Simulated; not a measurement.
# The (100) face of bcc W (10-atom slab): surface electronic structure

Wanted: the bands by layer, the work function or ionisation potential, and valence spectra of the (100) face of bcc W (10-atom slab). Spin–orbit coupling is left out of the bands unless a step names it.

What experiments report for this system:
- Band energy, second peak (surface resonance) in enhancement factor, relative to Fermi level; poorly resolved: -0.66 eV (field emission energy spectroscopy; clean facet of tungsten field emitter in ultrahigh vacuum; 300 K; poorly resolved feature on the tail of the Swanson hump; paper considers earlier determinations of this energy more reliable). “Surface States and Resonances in Field Emission from Low Index Facets of Clean Tungsten”, 2001, arxiv:cond-mat/0105500.

Calculated with an electronic-structure code; DFT, PBE, plane-wave PAW, default files, scalar-relativistic, in the first sound run; inputs show where later runs differ.

## Step 1: The structure

Symmetry: Im-3m, No. 229, cubic system. The conventional cell has a = 3.165 Å, b = 3.165 Å, c = 3.165 Å, α = 90.00°, β = 90.00°, γ = 90.00°. W has 8 W at 2.74 Å nearest.

Structure file:

```cif
data_structure
_symmetry_space_group_name_H-M 'Im-3m'
_symmetry_Int_Tables_number 229
_cell_length_a 3.1647
_cell_length_b 3.1647
_cell_length_c 3.1647
_cell_angle_alpha 90.000
_cell_angle_beta 90.000
_cell_angle_gamma 90.000
_cell_volume 31.70
loop_
_atom_site_label
_atom_site_type_symbol
_atom_site_symmetry_multiplicity
_atom_site_Wyckoff_symbol
_atom_site_fract_x
_atom_site_fract_y
_atom_site_fract_z
_atom_site_occupancy
W1 W 2 a 0.00000 0.00000 0.00000 1
```

## Step 2: The crystal that the slab is cut from

The crystal itself, as given and without relaxation, is the reference for what the surface changes.

input.yaml reads:

```yaml
crystal:
  lattice:
    - [-1.582345, 1.582345, 1.582345]
    - [1.582345, -1.582345, 1.582345]
    - [1.582345, 1.582345, -1.582345]
  atoms:
    - { symbol: W, position: [0.0, 0.0, 0.0] }
kpoints:
  mp_grid: { grid: [18, 18, 18] }
scf:
  occupations: { method: fermi_dirac, width: 0.05 }
  n_extra_bands: 12
hamiltonian:
  xc: pbe
  pseudopotentials: { kind: paw }
output:
  forces: true
  stress: true
  dos:
    projected: true
    de: 0.05
    e_range: [-30, 12]
    nscf_kmesh: { grid: [24, 24, 24] }
```

Run with:

```
$ dft run input.yaml --threads 4 --pin off --max-ram 14336MiB --backend cpu --events-out ev --progress --plain --runs-dir out
```

Numbers of over 12 decimals in the logs are rounded to 6 here.

What it wrote:

```text
scf.n_extra_bands = 12 over 7 filled bands (N_el = 14.0): the run solves 19 bands
Engine: dft, aarch64-unknown-linux-gnu
Pseudopotentials: kind: paw
Pseudopotential: W, paw, valence charge 14, recommended cutoff 420 eV (normal), W.paw
Functional definition: PBE
  parameter kappa = 0.804
  parameter beta = 0.066725
  exchange = pbe_x(kappa = kappa, mu = beta*pi^2/3)
  correlation = pbe_c(beta = beta)
Crystal: 1 atoms, lattice volume = 15.848 Å³
Basis set: ecut = 420 eV, 321 PW (Γ), exchange–correlation on 40×40×40 points (8 copies of the dense FFT grid, shifted against one another)
Bands: 19, of which v1, the nominal top of the filled ones, is band 7 counted from 1 (6 counted from 0)
Symmetry: 48 space group operations
Space group: Im-3m (ITA 229), of the structure as read, at distance tolerance 2.5e-5 Å
k-points: 195 of 5832
Non-local potential: W, projectors of the file, l = 0: 3, l = 1: 2, l = 2: 2, l = 3: 1
PAW form: soft (Blöchl's): semilocal exchange-correlation on the pseudo side does not see the compensation charge
PAW one-centre angular grid: W, 590 points (default); XC on 64 Gauss nodes
Initial density: superposition of atomic densities (neutral atoms: chi_scale 0, normalization atom), corrected by the library's trained network
Initial wavefunctions: pseudopotential atomic-orbital guess
Functional: x = pbe(κ = 0.804, μ = 0.219515), c = pbe(β = 0.066725)
SCF iter   1: F=—  HF=-10384.816139 eV  |F-HF|=—  |Δ(HF+E_count)|=         —  Δρ=1.87e-3  dr2=3.13e-4  ethr=1.77e-3  ⟨swp⟩=5.5  Hψ=17460  notcnv=0  defer=570
preconditioner: auto → none  [metal: Δε(μ)=0.019 eV  Ē_g=22.065 eV  σ=0.050 eV  W_gap=0.09  n_scr=0 (ndim 8)  ℏωp=22.8 eV  f_vac=0.000  D(μ)=0.66/eV (n_scr^D=0)]
SCF iter   2: F=—  HF=-10384.815744 eV  |F-HF|=—  |Δ(HF+E_count)|=   3.94e-4  Δρ=7.95e-4  dr2=2.70e-5  ethr=2.24e-6  ⟨swp⟩=2.0  Hψ=6372  notcnv=0  defer=730
SCF iter   3: F=—  HF=-10384.815764 eV  |F-HF|=—  |Δ(HF+E_count)|=   1.95e-5  Δρ=4.27e-4  dr2=6.35e-6  ethr=1.93e-7  ⟨swp⟩=1.1  Hψ=2750  notcnv=0  defer=730
SCF iter   4: F=—  HF=-10384.815774 eV  |F-HF|=—  |Δ(HF+E_count)|=   9.95e-6  Δρ=3.89e-5  dr2=1.99e-7  ethr=4.53e-8  ⟨swp⟩=2.1  Hψ=3260  notcnv=0  defer=730
iter 5 did not close the SCF: its close was put off for the readings that it lacked (scf_convergence_deferred on its scf_iter line)
SCF iter   5: F=-10384.815774 eV  HF=-10384.815774 eV  |F-HF|=2.02e-8  |Δ(HF+E_count)|=   6.04e-8  Δρ=1.75e-5  dr2=3.83e-8  ethr=1.42e-9  ⟨swp⟩=1.1  Hψ=2727  notcnv=0  defer=730
SCF iter   6: F=-10384.815774 eV  HF=-10384.815774 eV  |F-HF|=1.33e-10  |Δ(HF+E_count)|=   1.28e-8  Δρ=1.22e-6  dr2=2.02e-10  ethr=2.74e-10  ⟨swp⟩=6.8  Hψ=16193  notcnv=0
SCF 1 converged in 6 iterations: F = -10384.815774 eV  dr2 = 2.02e-10
  greatest PAW one-centre occupation: 1.000 electrons in one spin orbital (limit 2), on the W atom at site 0 (counted from 0), in its partial waves of l = 0
NSCF: frozen V_eff on 413 k-points
SCF converged after 6 iterations
Free energy (F): -10384.815774 eV
Harris-Foulkes:  -10384.815774 eV  (|F-HF|=1.33e-10)
Internal energy: -10384.810578 eV  (E = F + TS)
E sigma→0 (E₀):  -10384.813176 eV
Entropy (-TS):   -0.005196 eV (-5.196 meV/atom)
Fermi energy:    22.627025 eV
--- Per-component energies (eV) ---
  E_band       = -81.239346
  E_kinetic    = 450.430546
  E_local      = -598.416235  (includes V_loc(G=0)·N_el)
  E_nonlocal   = 0.362702
  E_hartree    = 215.200378
  E_xc         = -267.147812
  E_vxc        = -239.064532  (∫ρ·V_xc dr)
  E_paw        = -8562.471422  (= ΣΔE_a)
  E_vpaw       = -124.952889  (= ΣTr[D̂ρ^β])
  E_aug_tail   = -0.000058  (compensation charges beyond the density's cutoff)
  E_ewald      = -1622.768677
  E_smearing   = -0.005196  (= −TS)
  E_closure    = -0.000000  (closes the sum)
  Σ components = -10384.815774   (vs F -10384.815774, Δ=0.00e0)
--- Forces (eV/Å), atoms counted from 1 ---
  atom   1  W     -0.00000000     0.00000000     0.00000000
  max |Σ_I F_I| component: 2.38e-31 eV/Å
--- Stress (GPa, compression-positive) ---
        5.668744       0.000000       0.000000
        0.000000       5.668744      -0.000000
        0.000000      -0.000000       5.668744
  P = ⅓ Tr σ = 5.6687 GPa (56.687 kbar)
--- Band table (eV; the first three rows and the last of 195) ---
  k-point 0: bands = [... 3 lower, -15.0729, 12.9978, 21.3915, 21.3915, 21.3915, 24.8820, 24.8820, 37.1412, ... 8 higher]
  k-point 1: bands = [... 3 lower, -15.0731, 13.1479, 21.3002, 21.3719, 21.5367, 24.7340, 24.8833, 37.2692, ... 8 higher]
  k-point 2: bands = [... 3 lower, -15.0737, 13.5814, 21.0479, 21.2855, 21.9672, 24.4171, 24.8945, 37.5909, ... 8 higher]
  k-point 194: bands = [... 3 lower, -15.9782, 16.7887, 16.7887, 27.7926, 27.7926, 27.7926, 30.8775, 30.8775, ... 8 higher]
```

Elapsed: 2.2 s, on 4 threads of Arm Neoverse V1, shared host; peak memory 0.31 GiB.

Numbers from this step:

```
free energy                                    : -10384.8158 eV
energy at zero smearing                        : -10384.8132 eV
smearing term TS                               : 0.005196 eV
Fermi energy                                   : 22.63 eV
symmetry operations                            : 48
pressure                                       : 5.669 GPa
zero of energy                                 : Fermi level
share of occupied states in no projected shell : 0.0247 of the occupied states in the window
DOS at the Fermi level                         : 0.4046 states/eV/cell
```

Maxima picked by a test of local sharpness, so broad peaks and shoulders can be missing; peaks within 0.45 eV of a curve's cut are left out. Valence peaks, by row:

```csv
photon energy (eV),binding energy (eV),height (% of the maximum within 13 eV),main shell,its share (%)
21.2,4.75,52.45,W 5d,99.8
21.2,3.25,100,W 5d,99.88
21.2,2.05,95.19,W 5d,99.68
100,4.75,53.31,W 5d,97.99
100,3.25,100,W 5d,99.68
100,2.05,96.07,W 5d,98.58
250,4.75,56.89,W 5d,90.73
250,3.25,99.89,W 5d,98.59
250,2.05,100,W 5d,93.56
1487,4.75,53.71,W 5d,97.12
1487,3.25,100,W 5d,99.54
1487,2.05,96.54,W 5d,97.96
9252,4.75,57.31,W 5d,88.3
9252,3.25,98.4,W 5d,98.13
9252,2.05,100,W 5d,91.73
```

The spectra weight each projected shell by its atomic cross section (Dirac–Hartree–Slater) and angular factor, for unpolarised light with the analyser at 60° from the beam. Broadening, on top of any smearing of the DOS itself: a Gaussian of 0.1 eV and a Lorentzian of 0.05 eV plus 0.08 times the binding energy (full widths), Fermi edge at 20 K. Curves are cut 10 eV under the photon energy, above any shell that the free atom's threshold puts out of reach, or at the lower edge of the window: 11.2 eV at 21.2 eV, 11.2 eV at 100 eV, 11.2 eV at 250 eV, 11.2 eV at 1486.7 eV and 11.2 eV at 9251.7 eV. Dipole terms alone, which is rough above 3 keV; no background, satellites or final-state effects.

How the area divides among the shells (%):

```csv
shell,21.2 eV,100 eV,250 eV,1486.7 eV,9251.7 eV
W 6s,0.1,2.0,9.4,2.9,11.8
W 5d,99.7,97.8,89.9,96.8,87.3
```

At this lattice the functional leaves a pressure of 5.7 GPa, which widens the bands against the functional's own equilibrium. At the Fermi level the DOS is 0.40 states/eV a cell, and on the broadened curves W 5d holds 86 % of the total there.

## Step 3: Relaxing the atoms

System of this step: W. The cell holds 10 atoms: 10 W. Its edges and angles: a = 3.165 Å, b = 3.165 Å, c = 30.241 Å, α = 90.0°, β = 90.0°, γ = 90.0°. It derives from W. How the cell was made: stoichiometric; both faces alike. Regions: L1, 1 atom (1 W); L2, 1 atom (1 W); L3, 1 atom (1 W); mid, 2 atoms (2 W); rest, 5 atoms (5 W). Vacuum lies along c.

Levels and vacuum steps follow bond lengths, so the atoms are relaxed first. 4 atoms are held to stand for the bulk.

input.yaml reads:

```yaml
crystal:
  lattice:
    - [3.16469, 0.0, 0.0]
    - [0.0, 3.16469, 0.0]
    - [0.0, 0.0, 30.241105]
  atoms:
    - { symbol: W, position: [1.0, 1.0, 0.735459402] }
    - { symbol: W, position: [0.5, 0.5, 0.68313509] }
    - { symbol: W, position: [1.0, 1.0, 0.630810779] }
    - { symbol: W, position: [0.5, 0.5, 0.578486467] }
    - { symbol: W, position: [1.0, 1.0, 0.526162156] }
    - { symbol: W, position: [0.5, 0.5, 0.473837844] }
    - { symbol: W, position: [1.0, 1.0, 0.421513533] }
    - { symbol: W, position: [0.5, 0.5, 0.369189221] }
    - { symbol: W, position: [1.0, 1.0, 0.31686491] }
    - { symbol: W, position: [0.5, 0.5, 0.264540598] }
kpoints:
  mp_grid: { grid: [10, 10, 1] }
scf:
  occupations: { method: fermi_dirac, width: 0.05 }
  n_extra_bands: 10
hamiltonian:
  xc: pbe
  pseudopotentials: { kind: paw }
output:
  forces: true
  write_potential: true
  volumetric_format: []
relax:
  f_tol: 0.03
  max_steps: 45
  constraints: [{ sites: [3, 4, 5, 6] }]
```

What it wrote:

```text
[...]
Crystal: 10 atoms, lattice volume = 302.873 Å³
Basis set: ecut = 420 eV, 5941 PW (Γ), exchange–correlation on 48×48×432 points (8 copies of the dense FFT grid, shifted against one another)
Bands: 80, of which v1, the nominal top of the filled ones, is band 70 counted from 1 (69 counted from 0)
Symmetry: 16 space group operations
[...]
k-points: 21 of 100
[...]
SCF iter   1: F=—  HF=-103842.990375 eV  |F-HF|=—  |Δ(HF+E_count)|=         —  Δρ=6.72e-3  dr2=1.95e0  ethr=1.77e-3  ⟨swp⟩=8.4  Hψ=7714  notcnv=0  defer=1
[...]
SCF iter   7: F=-103842.939009 eV  HF=-103842.939011 eV  |F-HF|=2.02e-6  |Δ(HF+E_count)|=   1.79e-5  Δρ=2.10e-5  dr2=4.52e-6  ethr=1.61e-8  ⟨swp⟩=15.2  Hψ=17760  notcnv=0
SCF 1 converged in 7 iterations: F = -103842.939009 eV  dr2 = 4.52e-6
  Residual-converged pass: ⟨swp⟩=1.0  Hψ=1765  notcnv=0  max |occ|·‖R‖ = 7.0e-9 eV (tolerance 1.0e-8 eV)  dr2=4.52e-6  dr2_onsite=2.76e-8  max |Δocc| = 2.0e-10
[...]
relax step   1: F+E_penalty+E_count = -103842.93900918 eV  Δ(F+E_penalty+E_count) = +0.000e0 eV  max|allowed force component| = 1.650e0 eV/Å  Δτ_max = 0.0000 Å  (7 SCF iters, dr2 threshold 2.25e-5 eV, accepted)
[...]
SCF iter   1: F=—  HF=-103842.842801 eV  |F-HF|=—  |Δ(HF+E_count)|=         —  Δρ=1.69e-2  dr2=4.46e0  ethr=3.10e-3  ⟨swp⟩=6.7  Hψ=5075  notcnv=0
[...]
SCF iter   6: F=-103842.598497 eV  HF=-103842.598527 eV  |F-HF|=3.04e-5  |Δ(HF+E_count)|=   6.34e-6  Δρ=8.68e-5  dr2=5.89e-5  ethr=7.14e-8  ⟨swp⟩=14.7  Hψ=19834  notcnv=0
SCF 2 converged in 6 iterations: F = -103842.598497 eV  dr2 = 5.89e-5
[...]
relax step   2: F+E_penalty+E_count = -103842.59849711 eV  Δ(F+E_penalty+E_count) = +3.405e-1 eV  max|allowed force component| = 2.770e0 eV/Å  Δτ_max = 0.1949 Å  (6 SCF iters, dr2 threshold 1.00e-4 eV, rejected (line search))
iter 1 solved again at ethr=1.43e-3 eV; its pass at ethr=3.10e-3 eV (dr2=2.01e0 eV) is discarded
[...]
SCF iter   9: F=-103843.205684 eV  HF=-103843.205684 eV  |F-HF|=1.11e-7  |Δ(HF+E_count)|=   4.03e-7  Δρ=3.32e-6  dr2=2.34e-8  ethr=7.14e-11  ⟨swp⟩=12.9  Hψ=13900  notcnv=0
SCF 3 converged in 9 iterations: F = -103843.205684 eV  dr2 = 2.34e-8
[...]
relax step   3: F+E_penalty+E_count = -103843.20568444 eV  Δ(F+E_penalty+E_count) = -2.667e-1 eV  max|allowed force component| = 4.813e-2 eV/Å  Δτ_max = 0.0949 Å  (9 SCF iters, accepted)
SCF iter   1: F=—  HF=-103843.207114 eV  |F-HF|=—  |Δ(HF+E_count)|=         —  Δρ=1.44e-3  dr2=5.91e-2  ethr=2.08e-4  ⟨swp⟩=3.0  Hψ=2734  notcnv=0  defer=22
[...]
SCF iter   8: F=-103843.205891 eV  HF=-103843.205890 eV  |F-HF|=6.52e-8  |Δ(HF+E_count)|=   6.93e-9  Δρ=2.08e-6  dr2=1.41e-8  ethr=7.14e-11  ⟨swp⟩=11.0  Hψ=14509  notcnv=0
SCF 4 converged in 8 iterations: F = -103843.205891 eV  dr2 = 1.41e-8
relax step   4: F+E_penalty+E_count = -103843.20589055 eV  Δ(F+E_penalty+E_count) = -2.061e-4 eV  max|allowed force component| = 2.527e-2 eV/Å  Δτ_max = 0.0124 Å  (8 SCF iters, accepted)
NSCF: frozen V_eff on 21 k-points
the band table was solved once a step of the walk had ended and its energy, with any forces and stress, was formed, with the checks that follow a solve (7938 applications of the Hamiltonian). They found nothing against the state; the energy, forces and stress were not computed again (output.eigenvalues in the input reference)
WARN: The output density's exchange-correlation potential varies sharply where the density is thin. Do not read a vacuum level from v_tot or v_xc, or from such a field of the output density. On a cell that repeats whose density bears no net charge and no dipole along the vacuum's axis use v_es (v_loc + v_h of the components); under efield.dipole_correction with no amplitude use v_es + v_field, which holds any externa [...]
SCF converged after 8 iterations
Free energy (F): -103843.205891 eV
[...]
Internal energy: -103843.143550 eV  (E = F + TS)
E sigma→0 (E₀):  -103843.174720 eV
Entropy (-TS):   -0.062341 eV (-6.234 meV/atom)
Fermi energy:    9.870990 eV
[...]
--- Forces (eV/Å), atoms counted from 1 ---
  atom   1  W      0.00000000     0.00000000     0.02279202
  atom   2  W      0.00000000     0.00000000     0.02527144
  atom   3  W      0.00000000     0.00000000    -0.00414476
  atom   4  W      0.00000000     0.00000000     0.22789053
  atom   5  W      0.00000000     0.00000000    -0.01623014
  atom   6  W      0.00000000     0.00000000     0.01623014
  atom   7  W      0.00000000     0.00000000    -0.22789053
  atom   8  W      0.00000000     0.00000000     0.00414476
  atom   9  W      0.00000000     0.00000000    -0.02527144
  atom  10  W      0.00000000     0.00000000    -0.02279202
  max |Σ_I F_I| component: 6.94e-18 eV/Å
--- Band table (eV; the first three rows and the last of 21) ---
  k-point 0: bands = [... 66 lower, 9.2622, 9.4226, 9.5460, 9.5460, 9.6480, 9.6545, 10.0599, 10.0599, ... 6 higher]
  k-point 1: bands = [... 66 lower, 9.3842, 9.4109, 9.5430, 9.6495, 9.8598, 10.0105, 10.0596, 10.2356, ... 6 higher]
  k-point 2: bands = [... 66 lower, 9.1738, 9.1917, 9.3667, 10.1021, 10.1847, 10.2830, 10.4132, 10.5609, ... 6 higher]
  k-point 20: bands = [... 66 lower, 10.0649, 10.0649, 11.8042, 11.8042, 11.9629, 11.9629, 12.0257, 12.0257, ... 6 higher]
--- Relaxed structure (4 steps of the walk, 3 accepted, 0 SCFs on fresh bases) ---
  F+E_penalty+E_count = -103843.20589055 eV   max|allowed force component| = 2.527e-2 eV/Å
  atoms:
    - { symbol: W, position: [1.0, 1.0, 0.731912] }
    - { symbol: W, position: [0.5, 0.5, 0.684908] }
    - { symbol: W, position: [1.0, 1.0, 0.631036] }
    - { symbol: W, position: [0.5, 0.5, 0.578486467] }
    - { symbol: W, position: [1.0, 1.0, 0.526162156] }
    - { symbol: W, position: [0.5, 0.5, 0.473838] }
    - { symbol: W, position: [1.0, 1.0, 0.421514] }
    - { symbol: W, position: [0.5, 0.5, 0.368964] }
    - { symbol: W, position: [1.0, 1.0, 0.315092] }
    - { symbol: W, position: [0.5, 0.5, 0.268088] }
```

Wall time 34 s (4 threads); peak memory 1 GiB; 2.2 min of CPU time.

Relaxation path:

```csv
step,energy less that of the first step (eV),largest force component (eV/Å)
1,0.0000,1.6496
2,0.3405,2.7703
3,-0.2667,0.0481
4,-0.2669,0.0253
```

Relaxation step 2 was tried and not accepted.

The run keeps the 16 symmetry operations that it works with, so distortions that break them were not tested.

The atoms that moved most (Å):

```csv
atom,dx,dy,dz,length
W10,0.000,0.000,0.107,0.107
W1,0.000,0.000,-0.107,0.107
W2,0.000,0.000,0.054,0.054
W9,0.000,0.000,-0.054,0.054
W3,0.000,0.000,0.007,0.007
W8,0.000,0.000,-0.007,0.007
```

Numbers from this step:

```
free energy               : -103843.2059 eV
energy at zero smearing   : -103843.1747 eV
smearing term TS          : 0.06234 eV
Fermi energy              : 9.871 eV
symmetry operations       : 16
work function, upper face : 4.151 eV
work function, lower face : 4.151 eV
```

The relaxation ends 27 meV an atom lower, with a largest force component of 0.025 eV/Å on the free atoms.

(Continued in part 2 of 3.)

[Logs are printed without paths, hosts, clocks, repeated set-up lines and the standing remarks that a program may print on its own settings, such as how far it seeks lower states.]

[Hosts, paths, dates, database ids (printed as entryN), source tags and the programs' standing remarks are cut or masked in the printed files.]

[Maps of the electrostatic potential energy from the program leave out the sawtooth potential of an applied field or a dipole correction, so their vacuum need not be flat; work functions include it.]
